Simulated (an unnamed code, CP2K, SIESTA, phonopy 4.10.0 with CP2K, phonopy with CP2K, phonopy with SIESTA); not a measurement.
# ZrO2 (P4_2/nmc): zone-centre modes from displaced atoms

Aim: the zone-centre modes of ZrO2 (P4_2/nmc) from the forces on displaced atoms, in more than one program.

Method: DFT LDA, scalar-relativistic, plane waves, PAW (first level), in the unnamed code.

Most raw output is cut from this account.

## Step 1: The starting structure

It takes space group P4_2/nmc (No. 137, tetragonal). The conventional cell has a = 3.596 Å, b = 3.596 Å, c = 5.177 Å, α = 90.00°, β = 90.00°, γ = 90.00°. Nearest to Zr lie 8 O at 2.08 to 2.37 Å. Nearest to O lie 4 Zr at 2.08 to 2.37 Å. Farther neighbours and most contacts between anions are not listed.

## Step 2: A first look

A cheap run with smearing and empty bands tells whether the crystal has a gap, which sets the smearing width and the k meshes later on.

input.yaml reads:

```yaml
crystal:
  lattice:
    - [3.5961, 0.0, 0.0]
    - [0.0, 3.5961, 0.0]
    - [0.0, 0.0, 5.177]
  atoms:
    - { symbol: Zr, position: [0.0, 0.0, 0.0] }
    - { symbol: Zr, position: [0.5, 0.5, 0.5] }
    - { symbol: O, position: [0.0, 0.5, 0.203] }
    - { symbol: O, position: [0.0, 0.5, 0.703] }
    - { symbol: O, position: [0.5, 0.0, 0.297] }
    - { symbol: O, position: [0.5, 0.0, 0.797] }
kpoints:
  mp_grid: { grid: [6, 6, 4] }
hamiltonian:
  xc: lda
scf:
  occupations: { method: gaussian, width: 0.1 }
output:
  forces: true
  stress: true
  eigenvalues: true
```

Command:

```bash
> dft run input.yaml --threads 4 --pin off --max-ram 9216MiB --backend cpu --events-out ev --progress --plain --runs-dir out
```

Run time: 1.7 s. Hardware: 4 threads of Intel Xeon Platinum 8488C (Sapphire Rapids), shared host; peak memory 0.42 GiB.

Numbers from this step:

* pressure: -7.537 GPa
* gap on the k-mesh: 3.922 eV
* volume per atom: 11.16 Å³

A gap of 3.9 eV opens on this mesh, so the crystal is taken as an insulator; the start stands at -7.5 GPa.

## Step 3: Relaxation

Harmonic phonons need atoms free of forces, and the cell at zero pressure is wanted, so the reference level first brings cell and atoms to rest.

Edit input.yaml of step 2 so:

```diff
@@ -17,3 +17,3 @@
 scf:
-  occupations: { method: gaussian, width: 0.1 }
+  occupations: { method: gaussian, width: 0.02 }
 output:
@@ -22 +22,6 @@
   eigenvalues: true
+relax:
+  adjacent_minimum: "off"
+  f_tol: 0.005
+  max_steps: 80
+  cell: { stress_tol: 0.05 }
```

Run time: 6.4 s. Hardware: 4 threads; peak memory 0.44 GiB.

Relaxation path:

```
step  energy less that of the first step (eV)  largest force component (eV/Å)  pressure (GPa)  volume (Å³)
   1                                   0.0000                          0.0789           -7.54        66.95
   2                                  -0.0617                          0.0608            2.13        64.39
   3                                  -0.0619                          0.0344            0.01        64.88
   4                                  -0.0463                          0.1577           -1.28        64.56
   5                                  -0.0633                          0.0119           -0.06        64.75
   6                                  -0.0632                          0.0006            0.00        64.78
  7*                                  -0.0514                          0.0009           -0.30        64.78
   8                                  -0.0521                          0.0002           -0.01        64.69
  9*                                  -0.0516                          0.0003           -0.02        64.69
```

Relaxation steps marked * repeat the geometry before them on a plane-wave basis chosen anew for their cell, so energy and pressure can jump there. Relaxation step 4 was tried and not accepted.

Forces are held to the 16 operations that the run works with; a distortion that breaks them can't arise in this run.

| conventional cell, symmetrised | before | after | change |
| --- | --- | --- | --- |
| a (Å) | 3.596 | 3.557 | -1.1 % |
| b (Å) | 3.596 | 3.557 | -1.1 % |
| c (Å) | 5.177 | 5.111 | -1.3 % |
| volume (Å³/atom) | 11.16 | 10.78 | -3.4 % |

The atoms that moved most (Å, as changes of fractional coordinates times the final cell):

| atom | dx | dy | dz | length |
| --- | --- | --- | --- | --- |
| O6 | 0.000 | 0.000 | -0.021 | 0.021 |
| O5 | 0.000 | 0.000 | -0.021 | 0.021 |
| O3 | 0.000 | 0.000 | 0.021 | 0.021 |
| O4 | 0.000 | 0.000 | 0.021 | 0.021 |

The relaxed structure:

```cif
data_structure
_symmetry_space_group_name_H-M 'P 1'
_symmetry_Int_Tables_number 1
_cell_length_a 3.5575
_cell_length_b 3.5575
_cell_length_c 5.1112
_cell_angle_alpha 90.000
_cell_angle_beta 90.000
_cell_angle_gamma 90.000
_cell_volume 64.69
loop_
_atom_site_label
_atom_site_type_symbol
_atom_site_fract_x
_atom_site_fract_y
_atom_site_fract_z
_atom_site_occupancy
Zr1 Zr 0.00000 0.00000 0.00000 1
Zr2 Zr 0.50000 0.50000 0.50000 1
O3 O 0.00000 0.50000 0.20708 1
O4 O 0.00000 0.50000 0.70708 1
O5 O 0.50000 0.00000 0.29292 1
O6 O 0.50000 0.00000 0.79292 1
```

Numbers from this step:

```
pressure          : -0.01641 GPa
gap on the k-mesh : 3.978 eV
volume per atom   : 10.78 Å³
```

## Step 4: Tight relaxation

Linear response wants forces and stress near zero, so the relaxation is tightened. Mesh or smearing change with it, which can move the cell a little.

input.yaml reads:

```yaml
crystal:
  lattice:
    - [3.5574738025, 0.0, 0.0]
    - [0.0, 3.5574738025, 0.0]
    - [0.0, 0.0, 5.1111872705]
  atoms:
    - { symbol: Zr, position: [0.0, 0.0, 0.0] }
    - { symbol: Zr, position: [0.5, 0.5, 0.5] }
    - { symbol: O, position: [0.0, 0.5, 0.2070761604] }
    - { symbol: O, position: [0.0, 0.5, 0.7070761604] }
    - { symbol: O, position: [0.5, 0.0, 0.2929238396] }
    - { symbol: O, position: [0.5, 0.0, 0.7929238396] }
kpoints:
  mp_grid: { grid: [6, 6, 4] }
hamiltonian:
  xc: lda
scf:
  occupations: { method: fixed }
output:
  forces: true
  stress: true
  eigenvalues: true
relax:
  adjacent_minimum: "off"
  f_tol: 0.001
  max_steps: 60
  cell: { stress_tol: 0.01 }
```

It took 2.1 s on 4 threads; peak memory 0.42 GiB.

Little changed from the start: no atom moved by 0.005 Å and no cell edge by 0.1 %.

Numbers from this step:

```
pressure : 0.003315 GPa
```

The pressure is down to 0.003 GPa, small enough for phonons.

## Step 5: Reference phonons by linear response

Linear response needs no supercell and no finite shift, so it serves as the reference. The response to a field is asked too, for the Born charges and infrared strengths.

input.yaml reads:

```yaml
crystal:
  lattice:
    - [3.557433399, 0.0, 0.0]
    - [0.0, 3.557433399, 0.0]
    - [0.0, 0.0, 5.110873246]
  atoms:
    - { symbol: Zr, position: [0.0, 0.0, 0.0] }
    - { symbol: Zr, position: [0.5, 0.5, 0.5] }
    - { symbol: O, position: [0.0, 0.5, 0.2070840163] }
    - { symbol: O, position: [0.0, 0.5, 0.7070840163] }
    - { symbol: O, position: [0.5, 0.0, 0.2929159837] }
    - { symbol: O, position: [0.5, 0.0, 0.7929159837] }
kpoints:
  mp_grid: { grid: [6, 6, 4] }
hamiltonian:
  xc: lda
scf:
  occupations: { method: fixed }
output:
  eigenvalues: true
phonons:
  method: dfpt
  dielectric: true
  rigid_motions: translations
```

The job ended after 27 s (4 threads; peak memory 0.98 GiB).

Numbers from this step:

```yaml
sum_rule_residual_before_enforcement: 1.00e-4 eV/Å²
miss_of_the_charge_sum_rule: 0.007908 e
estimated_error_of_the_dielectric_tensor: 0.01784
estimated_error_of_the_born_charges: 0.02875 e
highest_optical_zone_centre_mode_no_lo_to_term: 660.9 cm⁻¹
lowest_optical_zone_centre_mode: 142.8 cm⁻¹
mean_high_frequency_dielectric_constant: 5.596
largest_born_charge_in_size_third_of_the_trace: 5.521 e
mean_static_dielectric_constant: 40.47
highest_mode_moved_by_the_lo_to_term: 728.2 cm⁻¹
```

No LO-TO term; unit eigenvectors of the mass-weighted matrix. The modes at Γ (shares of kinetic energy by element, %):

| mode | frequency (cm⁻¹) | Zr % | O % |
| --- | --- | --- | --- |
| 1 | 0.0 | 74 | 26 |
| 2 | 0.0 | 74 | 26 |
| 3 | 0.0 | 74 | 26 |
| 4 | 142.8 | 98 | 2 |
| 5 | 142.8 | 98 | 2 |
| 6 | 144.7 | 14 | 86 |
| 7 | 144.7 | 14 | 86 |
| 8 | 266.3 | 0 | 100 |
| 9 | 322.1 | 93 | 7 |
| 10 | 333.7 | 26 | 74 |
| 11 | 440.9 | 12 | 88 |
| 12 | 440.9 | 12 | 88 |
| 13 | 461.7 | 1 | 99 |
| 14 | 461.7 | 1 | 99 |
| 15 | 598.3 | 7 | 93 |
| 16 | 647.6 | 2 | 98 |
| 17 | 647.6 | 2 | 98 |
| 18 | 660.9 | 0 | 100 |

Displacements in mode 5 (142.8 cm⁻¹), the largest set to 1:
```
Zr1  1.00 -0.01  0.00
Zr2 -1.00  0.01  0.00
O3   0.21  0.00  0.00
O4  -0.29  0.00  0.00
O5  -0.21  0.00  0.00
O6   0.29  0.00  0.00
```

Displacements in mode 7 (144.7 cm⁻¹), the largest set to 1:
```
Zr1 -0.17  0.02  0.00
Zr2 -0.17  0.02  0.00
O3   1.00  0.00  0.00
O4  -0.02 -0.14  0.00
O5   1.00  0.00  0.00
O6  -0.02 -0.14  0.00
```

Transverse modes. Infrared lines, with heights relative to the strongest:

| position (cm⁻¹) | label | IR intensity ((D/Å)²/amu), degenerate modes summed, relative |
| --- | --- | --- |
| 143 | Eg | 0.0 |
| 145 | Eu | 55 |
| 266 | A1g | 0.0 |
| 322 | B1g | 0.0 |
| 334 | A2u | 58 |
| 441 | Eu | 100 |
| 462 | Eg | 0.0 |
| 598 | B1g | 0.0 |
| 648 | Eg | 0.0 |
| 661 | B2u | 0.0 |

The lowest optical mode at Γ lies at 143 cm⁻¹.

## Step 6: Atoms to rest in the given cell, SIESTA LDA TZP

The cell is kept, and the atoms are brought to rest at this level, so that the force constants belong to its own geometry. Strictly confined atomic orbitals (TZP) keep the basis small; forces then carry an error of the basis and a ripple from the real-space grid.

This step: DFT LDA, numerical atomic orbitals (TZP), PseudoDojo norm-conserving pseudopotentials converted to PSML (SIESTA 5.4.2).

relax.py reads:

```python
import os
import numpy as np
from ase.io import read, write
from ase.units import Rydberg
from ase.calculators.siesta import Siesta
from ase.calculators.siesta.parameters import Species
from ase.constraints import FixSymmetry
from ase.optimize import BFGS

def calculator(label):
    return Siesta(label='siesta', directory=label, command='mpirun -n 4 siesta < PREFIX.fdf > PREFIX.out', xc='PW92', basis_set='TZP',
                  energy_shift=0.002 * Rydberg, mesh_cutoff=800 * Rydberg, spin='non-polarized', pseudo_path=os.path.abspath('pseudo'), symlink_pseudos=True,
                  species=[Species(symbol=e, basis_set='TZP', pseudopotential=e + '.psml') for e in ['Zr', 'O']],
                  fdf_arguments={'kgrid.MonkhorstPack': ['6 0 0 0.0', '0 6 0 0.0', '0 0 4 0.0'], 'SCF.DM.Tolerance': 1e-6, 'MaxSCFIterations': 200, 'SCF.MustConverge': True,
                                 'ElectronicTemperature': '0.01 eV', 'SCF.Mixer.Weight': 0.2, 'SCF.Mixer.History': 8, 'Diag.ParallelOverK': True,
                                 'Grid.CellSampling': ['0.5 0.5 0.0', '0.5 0.0 0.5', '0.0 0.5 0.5']})

atoms = read('POSCAR')
atoms.set_constraint(FixSymmetry(atoms, symprec=1e-3))
atoms.calc = calculator('relax')
opt = BFGS(atoms, trajectory='relax.traj')
if not opt.run(fmax=0.002, steps=80):
    raise RuntimeError('relaxation not converged')
print('cell', atoms.cell.cellpar().round(4), 'volume per atom', round(atoms.get_volume() / len(atoms), 4))
```

POSCAR reads:

```
Zr O 
 1.0000000000000000
     3.5574333990168809   -0.0000000000000000    0.0000000000000000
    -0.0000000000000000    3.5574333990168809   -0.0000000000000000
     0.0000000000000000   -0.0000000000000000    5.1108732459790298
 Zr  O  
   2   4
Direct
  0.0000000000000000 -0.0000000000000000  0.0000000000000000
  0.5000000000000000  0.5000000000000000  0.5000000000000000
 -0.0000000000000000  0.5000000000000000  0.2070840162989497
 -0.0000000000000000  0.5000000000000000  0.7070840162989498
  0.5000000000000000 -0.0000000000000000  0.2929159837010503
  0.5000000000000000  0.0000000000000000  0.7929159837010502
```

Command:

```bash
> python relax.py
```

The run was cut off at its time limit.

The time allotted to this level ran out, so this level gives no phonons.

## Step 7: Relaxing the atoms, CP2K LDA DZVP-MOLOPT-SR-GTH

The cell is kept, and the atoms are brought to rest at this level, so that the force constants belong to its own geometry. Gaussian orbitals (DZVP-MOLOPT-SR-GTH) carry the states and a plane-wave grid the density; both limit the forces.

This step: DFT LDA, Gaussian and plane waves, DZVP-MOLOPT-SR-GTH basis, GTH pseudopotentials (CP2K 2026.2).

relax.py reads:

```python
import os
import numpy as np
from ase.io import read, write
from ase.units import Rydberg
from ase.calculators.cp2k import CP2K
from ase.constraints import FixSymmetry
from ase.optimize import BFGS

INP = '''&FORCE_EVAL
 &DFT
  &XC
   &XC_FUNCTIONAL PADE
   &END
  &END
  &MGRID
   REL_CUTOFF 60
  &END
  &QS
   EPS_DEFAULT 1E-12
  &END
  &KPOINTS
   SCHEME MONKHORST-PACK 6 6 4
   GAMMA_CENTERED T
  &END
  &SCF
   EPS_SCF 2E-8
   SCF_GUESS ATOMIC
   ADDED_MOS 12
   &DIAGONALIZATION
   &END
   &MIXING
    METHOD BROYDEN_MIXING
    ALPHA 0.2
    NBUFFER 10
   &END
   &SMEAR
    METHOD FERMI_DIRAC
    ELECTRONIC_TEMPERATURE 300
   &END
  &END
 &END
&END'''

def calculator(label):
    return CP2K(command='mpirun -n 4 cp2k.psmp -s', label=label, xc=None, basis_set='DZVP-MOLOPT-SR-GTH', basis_set_file='BASIS_MOLOPT',
                potential_file='GTH_POTENTIALS', pseudo_potential='GTH-PADE', cutoff=1200 * Rydberg, max_scf=200,
                stress_tensor=False, print_level='MEDIUM', inp=INP)

atoms = read('POSCAR')
atoms.set_constraint(FixSymmetry(atoms, symprec=1e-3))
atoms.calc = calculator('relax')
opt = BFGS(atoms, trajectory='relax.traj')
if not opt.run(fmax=0.002, steps=80):
    raise RuntimeError('relaxation not converged')
print('cell', atoms.cell.cellpar().round(4), 'volume per atom', round(atoms.get_volume() / len(atoms), 4))
```

POSCAR is that of step 6.

Command:

```bash
> python relax.py
```

Hardly anything moved in the relaxation; the energy changed by under 0.2 meV an atom.

The free energy falls by 0.0 meV an atom, and the optimiser's largest gradient ends at 8.4e-5 eV/Å.

## Step 8: Displaced cells, CP2K LDA DZVP-MOLOPT-SR-GTH

At the zone centre all cells move alike, so single atoms of the unit cell are moved, by 0.02 Å along the few directions that symmetry leaves unlike.

forces.py reads:

```python
import os
import numpy as np
from ase.io import read, write
from ase.units import Rydberg
from ase.calculators.cp2k import CP2K
from glob import glob

INP = '''&FORCE_EVAL
 &DFT
  &XC
   &XC_FUNCTIONAL PADE
   &END
  &END
  &MGRID
   REL_CUTOFF 60
  &END
  &QS
   EPS_DEFAULT 1E-12
  &END
  &KPOINTS
   SCHEME MONKHORST-PACK 6 6 4
   GAMMA_CENTERED T
  &END
  &SCF
   EPS_SCF 2E-8
   SCF_GUESS ATOMIC
   ADDED_MOS 12
   &DIAGONALIZATION
   &END
   &MIXING
    METHOD BROYDEN_MIXING
    ALPHA 0.2
    NBUFFER 10
   &END
   &SMEAR
    METHOD FERMI_DIRAC
    ELECTRONIC_TEMPERATURE 300
   &END
  &END
 &END
&END'''

def calculator(label):
    return CP2K(command='mpirun -n 4 cp2k.psmp -s', label=label, xc=None, basis_set='DZVP-MOLOPT-SR-GTH', basis_set_file='BASIS_MOLOPT',
                potential_file='GTH_POTENTIALS', pseudo_potential='GTH-PADE', cutoff=1200 * Rydberg, max_scf=200,
                stress_tensor=False, print_level='MEDIUM', inp=INP)

forces = []
for name in sorted(glob('POSCAR-*')):
    atoms = read(name, format='vasp')
    atoms.calc = calculator(name.replace('POSCAR', 'disp'))
    forces.append(atoms.get_forces())
    print(name, 'energy', round(atoms.get_potential_energy(), 6), 'eV  largest force', round(float(abs(forces[-1]).max()), 5), 'eV/A', flush=True)
    atoms.calc.close()
np.save('forces.npy', np.array(forces))
```

POSCAR reads:

```
Zr O 
 1.0000000000000000
     3.5574333999999994    0.0000000000000000    0.0000000000000000
     0.0000000000000000    3.5574333999999994    0.0000000000000000
     0.0000000000000000    0.0000000000000000    5.1108732000000003
 Zr  O  
   2   4
Direct
  0.0000000000000000  0.0000000000000000  0.0000000000000000
  0.5000000000000000  0.5000000000000000  0.5000000000000000
  0.0000000000000000  0.5000000000000000  0.2067561000000000
  0.0000000000000000  0.5000000000000000  0.7067561000000000
  0.5000000000000000  0.0000000000000000  0.2932439000000000
  0.5000000000000000  0.0000000000000000  0.7932439000000001
```

displace.py reads:

```python
import phonopy
from phonopy.interface.calculator import read_crystal_structure, write_supercells_with_displacements

cell, info = read_crystal_structure('POSCAR', interface_mode='vasp')
ph = phonopy.Phonopy(cell, supercell_matrix=[1, 1, 1], primitive_matrix='P')
ph.generate_displacements(distance=0.02)
write_supercells_with_displacements('vasp', ph.supercell, ph.supercells_with_displacements)
ph.save('phonopy_disp.yaml')
print(len(ph.supercells_with_displacements), 'displaced supercells of', len(ph.supercell), 'atoms')
```

Command:

```bash
> python displace.py
> python forces.py
```

Numbers from this step:

```yaml
net_force_left_over_by_displaced_cell: 3.00e-5, 3.00e-5, 0.00302, 0.00282 eV/Å
```

The largest force components lie between 0.19 and 0.43 eV/Å.

## Step 9: Force constants by phonopy, CP2K LDA DZVP-MOLOPT-SR-GTH

Forces over shifts give the constants, symmetry fills in the rest, and the drift of the forces is removed so that the acoustic modes vanish at Γ.

phonons.py reads:

```python
import numpy as np
import phonopy

ph = phonopy.load('phonopy_disp.yaml', produce_fc=False, is_nac=False)
f = np.load('forces.npy')
ph.forces = f - f.mean(axis=1, keepdims=True)
ph.produce_force_constants()
ph.symmetrize_force_constants()
ph.run_qpoints([[0, 0, 0]])
print('THz', np.round(ph.qpoints.frequencies[0], 3))
ph.set_irreps([0, 0, 0], degeneracy_tolerance=0.05)
ph.show_irreps()
```

Command:

```bash
> python phonons.py
```

Worked out from the results:

* highest optical zone-centre mode (no LO-TO term): 665.2 cm⁻¹
* lowest optical zone-centre mode: 143.1 cm⁻¹

No LO-TO term; unit eigenvectors of the mass-weighted matrix. The modes at Γ (shares of kinetic energy by element, %):

| mode | frequency (cm⁻¹) | Zr % | O % |
| --- | --- | --- | --- |
| 1 | 0.0 | 74 | 26 |
| 2 | 0.0 | 74 | 26 |
| 3 | 0.0 | 74 | 26 |
| 4 | 143.1 | 98 | 2 |
| 5 | 143.1 | 98 | 2 |
| 6 | 151.6 | 14 | 86 |
| 7 | 151.6 | 14 | 86 |
| 8 | 269.2 | 0 | 100 |
| 9 | 325.4 | 92 | 8 |
| 10 | 338.6 | 26 | 74 |
| 11 | 442.0 | 12 | 88 |
| 12 | 442.0 | 12 | 88 |
| 13 | 467.1 | 1 | 99 |
| 14 | 467.1 | 1 | 99 |
| 15 | 603.8 | 8 | 92 |
| 16 | 651.9 | 2 | 98 |
| 17 | 651.9 | 2 | 98 |
| 18 | 665.2 | 0 | 100 |

The highest optical mode goes from 661 cm⁻¹ in the first level to 665 cm⁻¹ in the same cell.

## Step 10: The two compared: unnamed-code LDA and CP2K LDA DZVP-MOLOPT-SR-GTH 1200

Modes are matched by rank at each shared wavevector, so modes of unlike symmetry can be paired where their order differs.

Numbers from this step:

* root-mean-square difference: 4.38 cm⁻¹
* largest difference: 6.92 cm⁻¹

The 12 of 15 modes that differ most. Frequencies side by side:

```csv
q (reciprocal lattice),mode,unnamed-code LDA (cm⁻¹),CP2K LDA DZVP-MOLOPT-SR-GTH 1200 (cm⁻¹)
0 0 0,6,144.7,151.6
0 0 0,7,144.7,151.6
0 0 0,8,266.3,269.2
0 0 0,9,322.1,325.4
0 0 0,10,333.7,338.6
0 0 0,11,440.9,442
0 0 0,13,461.7,467.1
0 0 0,14,461.7,467.1
0 0 0,15,598.3,603.8
0 0 0,16,647.6,651.9
0 0 0,17,647.6,651.9
0 0 0,18,660.9,665.2
```

The largest difference on the solved modes is 6.9 cm⁻¹, 1.0 % of the first level's highest frequency, between 145 and 152 cm⁻¹ as paired by rank.

[end of part 1 of 2]

[Host names and launcher messages were left out of these logs when they were recorded.]

[Logs are printed without paths, hosts, clocks, repeated set-up lines and the standing remarks that a program may print on its own settings, such as how far it seeks lower states.]

[Hosts, paths, dates, database ids (printed as entryN), source tags and the programs' standing remarks are cut or masked in the printed files.]
